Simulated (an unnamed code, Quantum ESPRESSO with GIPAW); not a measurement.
**19F and 17O NMR of YOF, calculated**

Wanted: NMR shieldings and quadrupolar couplings for each site of YOF.

Program: Quantum ESPRESSO with GIPAW 8.0dev (patched build). Level of theory: DFT, PBEsol, plane-wave PAW (pslibrary 1.0.0 recipes), scalar-relativistic, GIPAW; a patched development version of the program. Results are calculated unless marked as measured.

Report form: the programs' logs are mostly left out.

### Step 1. Starting point

The structure is tetragonal, space group P4/nmm (No. 129). The conventional cell has a = 3.832 Å, b = 3.832 Å, c = 5.447 Å, α = 90.00°, β = 90.00°, γ = 90.00°. Nearest to Y lie 4 O at 2.23 Å and 4 F at 2.48 Å. Nearest to F lie 4 Y at 2.48 Å. Nearest to O lie 4 Y at 2.23 Å. Farther neighbours and most contacts between anions are not listed.

Structure file:

```cif
data_structure
_symmetry_space_group_name_H-M 'P4/nmm:1'
_symmetry_Int_Tables_number 129
_cell_length_a 3.8323
_cell_length_b 3.8323
_cell_length_c 5.4467
_cell_angle_alpha 90.000
_cell_angle_beta 90.000
_cell_angle_gamma 90.000
_cell_volume 79.99
loop_
_atom_site_label
_atom_site_type_symbol
_atom_site_symmetry_multiplicity
_atom_site_Wyckoff_symbol
_atom_site_fract_x
_atom_site_fract_y
_atom_site_fract_z
_atom_site_occupancy
Y1 Y 2 c 0.00000 0.50000 0.28963 1
F1 F 2 a 0.00000 0.00000 0.00000 1
O1 O 2 b 0.50000 0.50000 0.50000 1
```

The cell is a computed entry of the Materials Project; it need not be the form that is stable at ambient conditions.

This structure had its atoms relaxed beforehand (DFT, PBEsol, plane-wave PAW, default files (PAW set soft_2), scalar-relativistic, the unnamed code), starting from the database entry, since shieldings follow bond lengths closely.

### Step 2. Ground state

The shielding is a linear response of the occupied states, which this run provides. It is converged far beyond what an energy needs, since the response uses the wavefunctions themselves. No empty states are asked for: the response is solved without them. The mesh has a spacing of 0.41 Å⁻¹ at most. The PAW files were made with ld1.x from the pslibrary 1.0.0 recipes, with GIPAW reconstruction switched on (the recipe of F slightly mended, as the packaged one fails to give a sound file).

The input, scf.in:

```
&control
  calculation = 'scf'
  prefix = 'x'
  outdir = './tmp/'
  pseudo_dir = './'
/
&system
  ibrav = 0
  nat = 6
  ntyp = 3
  ecutwfc = 55
  ecutrho = 330
  nbnd = 24
/
&electrons
  conv_thr = 1.0d-10
  mixing_beta = 0.7
  electron_maxstep = 100
/
ATOMIC_SPECIES
  Y 88.906 Y.pbesol-spn-kjpaw_psl.1.0.0-gipaw.UPF
  F 18.998 F.pbesol-n-kjpaw_psl.1.0.0-gipaw.UPF
  O 15.999 O.pbesol-n-kjpaw_psl.1.0.0-gipaw.UPF
CELL_PARAMETERS angstrom
  3.83226895 0.00000000 0.00000000
  0.00000000 3.83226895 0.00000000
  0.00000000 0.00000000 5.44665878
ATOMIC_POSITIONS crystal
  Y 0.00000000 0.50000000 0.28962707
  Y 0.50000000 0.00000000 0.71037293
  F -0.00000000 -0.00000000 -0.00000000
  F 0.50000000 0.50000000 -0.00000000
  O 0.50000000 0.50000000 0.50000000
  O 0.00000000 0.00000000 0.50000000
K_POINTS automatic
  4 4 3 1 1 1
```

On the command line:

```sh
> mpirun -np 2 pw.x -nk 2 -in scf.in > scf.out
```

It converged in 21 cycles to an estimated accuracy of 7e-11 Ry, on 6 irreducible k-points.

### Step 3. GIPAW: job nmr

A uniform field breaks periodicity, so gipaw.x applies it as a wave of small q and takes the limit. It solves for the first-order states, builds the induced current and gets the field at each nucleus by Biot–Savart; the PAW spheres add what the smooth waves miss near the nuclei. pawproj makes the reconstruction use the PAW data sets' own projectors.

The input, nmr.in:

```
&inputgipaw
  job = 'nmr'
  prefix = 'x'
  tmp_dir = './tmp/'
  restart_mode = 'from_scratch'
  verbosity = 'low'
  q_gipaw = 0.01
  spline_ps = .true.
  conv_threshold = 1.0d-14
  use_nmr_macroscopic_shape = .false.
  pawproj(1) = .true.
  pawproj(2) = .true.
  pawproj(3) = .true.
/
```

On the command line:

```sh
> mpirun -np 2 gipaw.x -in nmr.in > nmr.out
```

The f-sum rule is met to 0.0037 of 48.9 (0.008 %). Converged shieldings require that this miss be small, but a small miss does not prove them.

From the symmetric part of each tensor, with principal values σ11 ≤ σ22 ≤ σ33: σ_iso is their mean, the span is σ33 − σ11 and the skew 3(σ_iso − σ22)/span. (gipaw.x prints an anisotropy in another convention.)

```csv
site,atom no.,atoms in cell,σ_iso (ppm),span (ppm),skew
Y,1,2,2522.5,65.0,1.00
F,3,2,216.5,13.7,-1.00
O,5,2,-206.8,14.2,1.00
```

The macroscopic shape term is switched off. For a spherical sample the valence susceptibility of this run would add about 7 ppm to every site, a rough estimate, since the susceptibility converges slowly and lacks part of the PAW terms. Differences within the crystal don't depend on it, but shieldings of different compounds can't be compared to better than a few ppm without it.

An axis of order three or more runs through Y, F and O, so two principal values coincide and the skew is ±1. In this run the largest span among the lighter atoms is that of O (site symmetry -4m2), with principal values -211.5, -211.5 and -197.3 ppm.

How the isotropic values are made up (ppm). The core part is that of the free atom's core; bare is the current of the smooth valence states; the last two are what the PAW spheres add to the diamagnetic and the paramagnetic current:

```csv
site,core,bare,"reconstruction, dia","reconstruction, para"
Y,3553.1,64.8,-28.2,-1067.1
F,305.8,76.2,43.1,-208.6
O,270.5,-66.6,17.6,-428.3
```

### Step 4. Field gradients

17O has a quadrupole moment, which couples to the field gradient and broadens the lines. The gradient is a property of the ground-state density and needs no response; it is taken from a second code that counts the whole PAW charge. C_Q = eQV_zz/h, with Q = -0.02558 barn for 17O.

This step: DFT, PBEsol, plane-wave PAW, default files (PAW set soft_2), scalar-relativistic, field gradients (unnamed code), on the same atoms.

The input, input.yaml:

```yaml
crystal:
  lattice:
    - [3.83226895, 0.0, 0.0]
    - [0.0, 3.83226895, 0.0]
    - [0.0, 0.0, 5.44665878]
  atoms:
    - { symbol: "Y", position: [0.0, 0.5, 0.2896270732] }
    - { symbol: "Y", position: [0.5, 0.0, 0.7103729268] }
    - { symbol: F, position: [0.0, 0.0, 0.0] }
    - { symbol: F, position: [0.5, 0.5, 0.0] }
    - { symbol: O, position: [0.5, 0.5, 0.5] }
    - { symbol: O, position: [0.0, 0.0, 0.5] }
kpoints:
  mp_grid: { grid: [5, 5, 3] }
scf:
  occupations: { method: fixed }
hamiltonian:
  xc: pbesol
output:
  forces: false
  stress: false
  efg: { quadrupole_moments_barn: { O: -0.02558 } }
```

On the command line:

```sh
> dft run input.yaml --threads 2 --pin off --max-ram 4096MiB --backend cpu --events-out ev --progress --plain --runs-dir out
```

Elapsed: 1.2 s, on 2 threads; peak memory 0.36 GiB; 1.9 s of CPU time.

gipaw.x (job efg) gives them too; on PAW files it lacks the augmentation charge of neighbouring atoms. V_zz in 10²¹ V/m²:

```csv
site,unnamed code,gipaw.x,"η_Q, first","η_Q, second"
Y,3.990,3.971,0.00,0.00
F,-0.217,-0.635,0.00,0.00
O,0.078,0.559,0.00,0.00
```

Among gradients over 0.05 the ratio is farthest from one on O, by 622 %; the first column is used below.

Among nuclei of half-integer spin the second-order effect is largest for 17O on O (spin 5/2, C_Q -0.05 MHz): at 9.4 T it moves the centre of gravity of the MAS line by -0.0047 ppm from δ_iso, and by a quarter of that at twice the field, by δ_Q = −(3/40)(C_Q/ν0)²(1 + η²/3)[I(I+1) − 3/4]/[I²(2I−1)²] × 10⁶ ppm with ν0 = 54.3 MHz.

### Step 5. From shieldings to shifts

Spectra are read against a reference compound, and shifts rise as shieldings fall. A slope other than one corrects for the functional's tendency to overstate or understate differences of shielding.

Reference lines, from the same functional and files: 19F: δ = (90.6 − σ) / 1.258, zero at CFCl3, fitted to 14 measured values, from BaF2, BaLiF3, CdF2, InF3, K3YF6, KF, LiF, MgF2 and NaF and others, with a scatter of 7.1 ppm r.m.s. (CaF2, LaF3 and ScF3 fall off this line, as semilocal functionals put their cations' empty d or f shells too low, and are left out), on σ without the shape term. Kinds of site that fitted badly were split off after the misses were seen, so the scatter is that of the points kept.

Covalently bonded atoms count as neighbours within 1.18 times the sum of their radii. Otherwise a cation's neighbours lie within 1.2 times its shortest bond (1.3 for large cations, each anion's radius taken off where they differ), and an anion's are the cations that count it.

```csv
site,atom no.,atoms in cell,surroundings,bonds (Å),δ_iso (ppm),C_Q (MHz),η_Q
Y,1,2,YF4O4,2.23 to 2.48,-,-,-
F,3,2,bound to Y4,2.482,-100.1,-,-
O,5,2,bound to Y4,2.233,-,-0.05,0.00
```

Simulated spectrum, 19F MAS at 62.5 kHz, 9.4 T (376.7 MHz), lines broadened by 2 ppm; rigid lattice, with dipolar and J couplings left out: a single narrow line at -100.1 ppm.

### Step 6. Other settings and structures

Each row names what was changed: the structure as given shows what the relaxation did; another mesh tests the sampling of the zone; another cutoff tests the basis; the other centring of the mesh tests the sampling.

Changes of σ_iso (ppm) against the run above (PBEsol, cutoffs 55 and 330 Ry, mesh 4×4×3). A run is marked as doubtful where the f-sum miss passes 0.015 electrons, or that much for each three atoms in larger cells (with Tl, Pb, Hg, Bi or Sn a third of that, or a mesh spacing over 0.26 Å⁻¹), or where the susceptibility is unphysically large.

```csv
run,f-sum miss,Y,F,O
structure as given,0.0037,+0.4,-0.6,-0.3
mesh 2×2×2 (marked),0.52,-38.8,+88.4,-69.4
cutoffs 70 and 420 Ry,0.0050,+0.9,+0.0,+0.6
mesh through Γ,0.013,-0.9,-1.8,+0.1
```

The largest move is +88.4 ppm, on F, from mesh 2×2×2.

### Step 7. Summary of results

* 19F shift: -100.1 ppm
* 17O shielding without shape term: -206.8 ppm
* 17O size of C_Q: 0.05 MHz
* 89Y shielding without shape term: 2522.5 ppm

What this shows: 19F has one site (bound to Y4), with isotropic shift -100.1 ppm. Going to cutoffs 70 and 420 Ry changes no isotropic shielding by more than 0.89 ppm, so the main run is converged in that respect. A finer mesh was not carried through on these files; the other centring of the mesh moves shieldings by 1.8 ppm at most, a guide to the sampling error. The scalar-relativistic files are used with non-relativistic response operators, which weighs most on the heavy atoms' own shieldings. This build of gipaw.x prints that it is not audited and that its numbers are no references by themselves. It also reports spline_ps as false although the input sets it; why was not traced. Without spin-orbit coupling, gradients at and beside the heavy atoms are unsure.

[Logs are printed without paths, hosts, clocks, repeated set-up lines and the standing remarks that a program may print on its own settings, such as how far it seeks lower states.]

[Hosts, paths, dates, database ids (printed as entryN), source tags and the programs' standing remarks are cut or masked in the printed files.]

[Where no reference line passes its bar on scatter, no shift is given, so a measured shift of this compound may stand uncompared.]
